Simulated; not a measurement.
Planning a run of the program on SnF4 (I4/mmm). The input:

```yaml
crystal:
  lattice:
    - [-2.025, 2.025, 3.965]
    - [2.025, -2.025, 3.965]
    - [2.025, 2.025, -3.965]
  atoms:
    - { symbol: Sn, position: [0.0, 0.0, 0.0] }
    - { symbol: F, position: [0.237, 0.237, 0.0] }
    - { symbol: F, position: [0.763, 0.763, 0.0] }
    - { symbol: F, position: [0.5, 0.0, 0.5] }
    - { symbol: F, position: [0.0, 0.5, 0.5] }
kpoints:
  mp_grid: { grid: [4, 4, 4] }
hamiltonian:
  xc: pbe
scf:
  occupations: { method: fixed }
gw:
  n_empty_bands: 147
  ecut_chi: 100
  qp_bands: [v2, c2]
  qp_kpoints: band_edges
  screening: { model: contour_deformation }
  ecutfock_ratio: 2
```

```sh
dft run input.yaml --threads 3 --pin off --max-ram 64512MiB --backend cuda --events-out ev --progress --plain --runs-dir out --devices 1 --max-vram 24GiB  # rebuilt from the run's record
```

Question: How long will it take on 1 × NVIDIA H100 80GB HBM3 (shared by 3 runs) with 3 threads of AMD EPYC 7R13 (Zen 3), shared host, and how much memory?

It took 17 s; on shared hardware allow 8.5 s to 34 s. Peak host memory was 1.1 GiB. The sizes that set the cost: 1273 plane waves a state, 13 irreducible k points, 168 bands summed, 131 plane waves in the screening and 6 SCF cycles.

The screening grows as filled bands × empty bands × pairs of k points, times the square of the screening basis for the matrix.

[Paths, hosts, dates, memory and timing lines, banners, echoed tables and standing remarks are left out of the program output.]

[Logs are printed without paths, hosts, clocks, repeated set-up lines and the standing remarks that a program may print on its own settings, such as how far it seeks lower states.]

[Runs of the session that timed out or met a known fault of the program may be left out.]

[Cells called generated may have been cut or substituted from an entry of the Crystallography Open Database or the Materials Project.]

[Hosts, paths, dates, database ids (printed as entryN), source tags and the programs' standing remarks are cut or masked in the printed files.]
